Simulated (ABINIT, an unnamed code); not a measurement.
# Iridium (Fm-3m): phonons and their coupling to the electrons

Aim: phonons of metallic Iridium (Fm-3m) and how strongly they couple to the electrons.

Calculated with ABINIT 10.8.3; DFT PBE, scalar-relativistic, plane waves, PseudoDojo norm-conserving pseudopotentials.

The database entry behind the starting cell differs from later determinations by our own check (0.1 to 0.3 % short, probably kX units), so it need not match the best structure at ambient conditions.

## (1) Starting point

Symmetry: Fm-3m, No. 225, cubic system. Conventional cell: a = 3.831 Å, b = 3.831 Å, c = 3.831 Å, α = 90.00°, β = 90.00°, γ = 90.00°. Ir has 12 Ir at 2.71 Å nearest.

## (2) A probe with smearing

A first run with smearing and empty bands tells whether the crystal has a gap, which decides between fixed occupations and smearing later on.

Contents of probe.abi:

```
# ground state
tolvrs 1.0d-08
prtden 1
prtwf 1

# basis, mesh and filling
ecut 30.0
ngkpt 8 8 8
nshiftk 1
shiftk 0.0 0.0 0.0
istwfk *1
occopt 7
tsmear 0.005
nband 15
nstep 100
diemac 9.0
prtebands 0
prtgsr 0

# cell and atoms
acell 5.119395628 5.119395628 5.119395628
rprim 
    0.0 0.7071067812 0.7071067812
    0.7071067812 0.0 0.7071067812
    0.7071067812 0.7071067812 0.0
ntypat 1
znucl 77
natom 1
typat 1
xred 
    0.0 0.0 0.0
pp_dirpath "./pseudo"
pseudos "Ir.upf"
```

Started as:

```sh
$ OMP_NUM_THREADS=1 mpirun -n 8 abinit probe.abi > probe.log
```

Numbers of over 12 decimals in the logs are rounded to 6 here.

probe.abo, the main output file:

```text
[banners, grids, parts of the stress and lines that vanish by symmetry left out]
- input  file    -> probe.abi
- output file    -> probe.abo
- root for input  files -> probei
[...]
Symmetries : space group Fm -3 m (#225); Bravais cF (face-center cubic)
[...]
mpw =         755          nfft =       19683          nkpt =          29
[...]
== DATASET  1 ==================================================================
[...]
cutoff_energies: {ecut:  30.0, pawecutdg:  -1.0, }
[...]
ETOT  1  -115.10969531610    -1.151E+02 3.332E+00 1.213E+01
 ETOT  2  -115.15420027569    -4.450E-02 1.130E-01 6.950E+00
 ETOT  3  -115.15637520132    -2.175E-03 1.612E-02 2.077E-02
 ETOT  4  -115.15638250795    -7.307E-06 4.867E-03 7.334E-04
 ETOT  5  -115.15638273154    -2.236E-07 5.099E-03 4.381E-07
 ETOT  6  -115.15638273165    -1.128E-10 1.615E-03 4.411E-08
 ETOT  7  -115.15638273166    -1.084E-11 2.816E-03 9.283E-11
 At SCF step    7       vres2   =  9.28E-11 < tolvrs=  1.00E-08 =>converged.
[...]
sigma(1 1)= -3.88849977E-04  sigma(3 2)=  0.00000000E+00
  sigma(2 2)= -3.88849977E-04  sigma(3 1)=  0.00000000E+00
  sigma(3 3)= -3.88849977E-04  sigma(2 1)=  0.00000000E+00
[...]
convergence: {deltae: -1.084E-11, res2:  9.283E-11, residm:  2.816E-03, diffor: null, }
etotal    :  -1.15156383E+02
[...]
sigma(1 1)= -3.88849977E-04  sigma(3 2)=  0.00000000E+00
  sigma(2 2)= -3.88849977E-04  sigma(3 1)=  0.00000000E+00
  sigma(3 3)= -3.88849977E-04  sigma(2 1)=  0.00000000E+00
[...]
- sigma(1 1)= -1.14403613E+01  sigma(3 2)=  0.00000000E+00
- sigma(2 2)= -1.14403613E+01  sigma(3 1)=  0.00000000E+00
- sigma(3 3)= -1.14403613E+01  sigma(2 1)=  0.00000000E+00
[...]
fcart     -0.0000000000E+00 -0.0000000000E+00 -0.0000000000E+00
           strten     -3.8884997723E-04 -3.8884997723E-04 -3.8884997723E-04
================================================================================

[key lines of the parts left out:]
pressure_GPa:   1.1440E+01
```

It took 3.2 s on 8 MPI ranks of Arm Neoverse V1, shared host.

Read from the output:

- volume per atom: 14.06 Å³
- pressure: 11.44 GPa
- gap on the k-mesh: 0 eV

No gap opens on this mesh, so smearing is kept; the printed pressure holds the stress of the finite basis too.

## (3) Relaxing the cell and atoms

The harmonic expansion needs vanishing forces, and a free crystal bears no stress, so cell and atoms are brought to rest. Stress is more sensitive to the basis than forces are: the last 3 Ha under the cutoff are smoothed with ecutsm, and the cutoff is raised above that of the later runs.

Contents of relax.abi:

```
# relaxation
ionmov 2
optcell 2
dilatmx 1.08
ntime 40
tolmxf 1.0d-05
tolvrs 1.0d-14
prtwf 0
prtden 0
chksymtnons 0

# basis, mesh and filling
ecut 38.0
ecutsm 3.0
ngkpt 12 12 12
nshiftk 1
shiftk 0.0 0.0 0.0
istwfk *1
occopt 7
tsmear 0.01
nband 15
nstep 100
diemac 1000000.0
prtebands 0
prtgsr 0

# cell and atoms
acell 5.119395628 5.119395628 5.119395628
rprim 
    0.0 0.7071067812 0.7071067812
    0.7071067812 0.0 0.7071067812
    0.7071067812 0.7071067812 0.0
ntypat 1
znucl 77
natom 1
typat 1
xred 
    0.0 0.0 0.0
pp_dirpath "./pseudo"
pseudos "Ir.upf"
```

Started as:

```sh
$ OMP_NUM_THREADS=1 mpirun -n 8 abinit relax.abi > relax.log
```

relax.abo, the main output file:

```text
[banners, grids, parts of the stress and lines that vanish by symmetry left out]
- input  file    -> relax.abi
- output file    -> relax.abo
- root for input  files -> relaxi
[...]
Symmetries : space group Fm -3 m (#225); Bravais cF (face-center cubic)
[...]
mpw =        1363          nfft =       32768          nkpt =          72
[...]
== DATASET  1 ==================================================================
[...]
cutoff_energies: {ecut:  38.0, pawecutdg:  -1.0, }
[...]
ETOT  1  -115.10019840833    -1.151E+02 8.257E+00 2.227E+01
 ETOT  2  -115.15794722109    -5.775E-02 2.634E-01 1.205E+01
 ETOT  3  -115.16021889501    -2.272E-03 6.983E-02 6.476E-02
 ETOT  4  -115.16023188472    -1.299E-05 1.202E-02 1.724E-03
 ETOT  5  -115.16023220474    -3.200E-07 5.877E-03 3.670E-06
[...]
At SCF step    9       vres2   =  8.14E-16 < tolvrs=  1.00E-14 =>converged.
[...]
sigma(1 1)= -3.60295821E-04  sigma(3 2)=  0.00000000E+00
  sigma(2 2)= -3.60295821E-04  sigma(3 1)=  0.00000000E+00
  sigma(3 3)= -3.60295821E-04  sigma(2 1)=  0.00000000E+00
[...]
convergence: {deltae:  4.263E-14, res2:  8.145E-16, residm:  3.475E-04, diffor: null, }
etotal    :  -1.15160232E+02
[...]
ETOT  1  -115.15206426815    -1.152E+02 9.802E-04 4.712E+01
[...]
At SCF step    8       vres2   =  9.71E-15 < tolvrs=  1.00E-14 =>converged.
[...]
sigma(1 1)=  4.67663818E-05  sigma(3 2)=  0.00000000E+00
  sigma(2 2)=  4.67663818E-05  sigma(3 1)=  0.00000000E+00
  sigma(3 3)=  4.67663818E-05  sigma(2 1)=  0.00000000E+00
[...]
convergence: {deltae: -1.180E-12, res2:  9.711E-15, residm:  5.580E-05, diffor: null, }
etotal    :  -1.15160699E+02
[...]
ETOT  1  -115.16058777618    -1.152E+02 1.200E-04 6.521E-01
[...]
At SCF step    8       vres2   =  1.62E-16 < tolvrs=  1.00E-14 =>converged.
[...]
sigma(1 1)=  2.25186883E-06  sigma(3 2)=  0.00000000E+00
  sigma(2 2)=  2.25186883E-06  sigma(3 1)=  0.00000000E+00
  sigma(3 3)=  2.25186883E-06  sigma(2 1)=  0.00000000E+00
[...]
convergence: {deltae:  1.720E-12, res2:  1.620E-16, residm:  1.002E-05, diffor: null, }
etotal    :  -1.15160708E+02
[...]
ETOT  1  -115.16070807903    -1.152E+02 8.562E-05 1.658E-03
[...]
ETOT  6  -115.16070838568    -4.533E-12 1.302E-05 5.513E-14
 ETOT  7  -115.16070838568     3.709E-12 3.988E-06 6.929E-17
 At SCF step    7       vres2   =  6.93E-17 < tolvrs=  1.00E-14 =>converged.
[...]
sigma(1 1)= -1.56057383E-08  sigma(3 2)=  0.00000000E+00
  sigma(2 2)= -1.56057383E-08  sigma(3 1)=  0.00000000E+00
  sigma(3 3)= -1.56057383E-08  sigma(2 1)=  0.00000000E+00
[...]
convergence: {deltae:  3.709E-12, res2:  6.929E-17, residm:  3.988E-06, diffor: null, }
etotal    :  -1.15160708E+02
[...]
At Broyd/MD step   4, gradients are converged :
[...]
sigma(1 1)= -1.56057383E-08  sigma(3 2)=  0.00000000E+00
  sigma(2 2)= -1.56057383E-08  sigma(3 1)=  0.00000000E+00
  sigma(3 3)= -1.56057383E-08  sigma(2 1)=  0.00000000E+00
[...]
- sigma(1 1)= -4.59136671E-04  sigma(3 2)=  0.00000000E+00
- sigma(2 2)= -4.59136671E-04  sigma(3 1)=  0.00000000E+00
- sigma(3 3)= -4.59136672E-04  sigma(2 1)=  0.00000000E+00
[...]
fcart     -0.0000000000E+00 -0.0000000000E+00 -0.0000000000E+00
           strten     -1.5605738257E-08 -1.5605738257E-08 -1.5605738271E-08
================================================================================

[key lines of the parts left out:]
pressure_GPa:   4.5914E-04
Total energy (etotal) [Ha]= -1.15160708385679E+02
```

Run time: 18 s. Hardware: 8 MPI ranks.

Relaxation path:

| step | energy less that of the first step (eV) | largest force (eV/Å) | volume (Å³) |
| --- | --- | --- | --- |
| 1 | 0.0000 | 0.0000 | 14.06 |
| 2 | -0.0127 | 0.0000 | 14.52 |
| 3 | -0.0130 | 0.0000 | 14.46 |
| 4 | -0.0130 | 0.0000 | 14.46 |

| conventional cell, symmetrised | before | after | change |
| --- | --- | --- | --- |
| a (Å) | 3.831 | 3.867 | +0.9 % |
| b (Å) | 3.831 | 3.867 | +0.9 % |
| c (Å) | 3.831 | 3.867 | +0.9 % |
| volume (Å³/atom) | 14.06 | 14.46 | +2.9 % |

The relaxed structure:

```xyz
1
Lattice="0.0000 1.9337 1.9337 1.9337 0.0000 1.9337 1.9337 1.9337 0.0000" Properties=species:S:1:pos:R:3 pbc="T T T"
Ir    0.0000    0.0000    0.0000
```

Read from the output:

```yaml
volume_per_atom: 14.46 Å³
pressure: 4.59e-4 GPa
```

The volume changes by +2.9 % in this run and stands +2.9 % from the first cell.

## (4) Ground state

The response is built on these wavefunctions, so the potential is converged far more tightly than an energy would need. Smearing stays on, as the first look found no gap above 0.3 eV.

Contents of gs.abi:

```
# ground state
tolvrs 1.0d-16
prtden 1
prtwf 1

# basis, mesh and filling
ecut 30.0
ngkpt 12 12 12
nshiftk 1
shiftk 0.0 0.0 0.0
istwfk *1
occopt 7
tsmear 0.01
nband 15
nstep 100
diemac 1000000.0
prtebands 0
prtgsr 0

# cell and atoms
acell 5.167859915 5.167859915 5.167859915
rprim 
    0.0 0.7071067812 0.7071067812
    0.7071067812 0.0 0.7071067812
    0.7071067812 0.7071067812 0.0
ntypat 1
znucl 77
natom 1
typat 1
xred 
    0.0 0.0 0.0
pp_dirpath "./pseudo"
pseudos "Ir.upf"
```

Started as:

```sh
$ OMP_NUM_THREADS=1 mpirun -n 8 abinit gs.abi > gs.log
```

gs.abo, the main output file:

```text
[banners, grids, parts of the stress and lines that vanish by symmetry left out]
- input  file    -> gs.abi
- output file    -> gs.abo
- root for input  files -> gsi
[...]
Symmetries : space group Fm -3 m (#225); Bravais cF (face-center cubic)
[...]
mpw =         779          nfft =       19683          nkpt =          72
[...]
== DATASET  1 ==================================================================
[...]
cutoff_energies: {ecut:  30.0, pawecutdg:  -1.0, }
[...]
ETOT  1  -115.11459845031    -1.151E+02 4.260E+00 1.359E+01
 ETOT  2  -115.15801255575    -4.341E-02 4.479E-01 7.634E+00
 ETOT  3  -115.16046400560    -2.451E-03 1.398E-02 3.951E-02
 ETOT  4  -115.16047766156    -1.366E-05 9.562E-03 1.012E-03
 ETOT  5  -115.16047797846    -3.169E-07 3.544E-03 6.952E-07
[...]
ETOT  9  -115.16047797862    -1.151E-12 1.765E-04 4.015E-15
 ETOT 10  -115.16047797862     1.734E-12 1.152E-04 1.842E-18
 At SCF step   10       vres2   =  1.84E-18 < tolvrs=  1.00E-16 =>converged.
[...]
sigma(1 1)=  2.95489094E-05  sigma(3 2)=  0.00000000E+00
  sigma(2 2)=  2.95489094E-05  sigma(3 1)=  0.00000000E+00
  sigma(3 3)=  2.95489094E-05  sigma(2 1)=  0.00000000E+00
[...]
convergence: {deltae:  1.734E-12, res2:  1.842E-18, residm:  1.152E-04, diffor: null, }
etotal    :  -1.15160478E+02
[...]
sigma(1 1)=  2.95489094E-05  sigma(3 2)=  0.00000000E+00
  sigma(2 2)=  2.95489094E-05  sigma(3 1)=  0.00000000E+00
  sigma(3 3)=  2.95489094E-05  sigma(2 1)=  0.00000000E+00
[...]
- sigma(1 1)=  8.69358928E-01  sigma(3 2)=  0.00000000E+00
- sigma(2 2)=  8.69358928E-01  sigma(3 1)=  0.00000000E+00
- sigma(3 3)=  8.69358928E-01  sigma(2 1)=  0.00000000E+00
[...]
fcart     -0.0000000000E+00 -0.0000000000E+00 -0.0000000000E+00
           strten      2.9548909380E-05  2.9548909380E-05  2.9548909380E-05
================================================================================

[key lines of the parts left out:]
pressure_GPa:  -8.6936E-01
```

Wall time 6.4 s (8 MPI ranks); 50 s of CPU time.

This step gave:

```yaml
pressure: -0.8694 GPa
```

The cell stands at -0.87 GPa: the relaxation ran with a smoothed and higher cutoff, and the difference is a stress of the finite basis.

[end of part 1 of 6]

[Host names and launcher messages were left out of these logs when they were recorded.]

[Logs are printed without paths, hosts, clocks, repeated set-up lines and the standing remarks that a program may print on its own settings, such as how far it seeks lower states.]

[Hosts, paths, dates, database ids (printed as entryN), source tags and the programs' standing remarks are cut or masked in the printed files.]
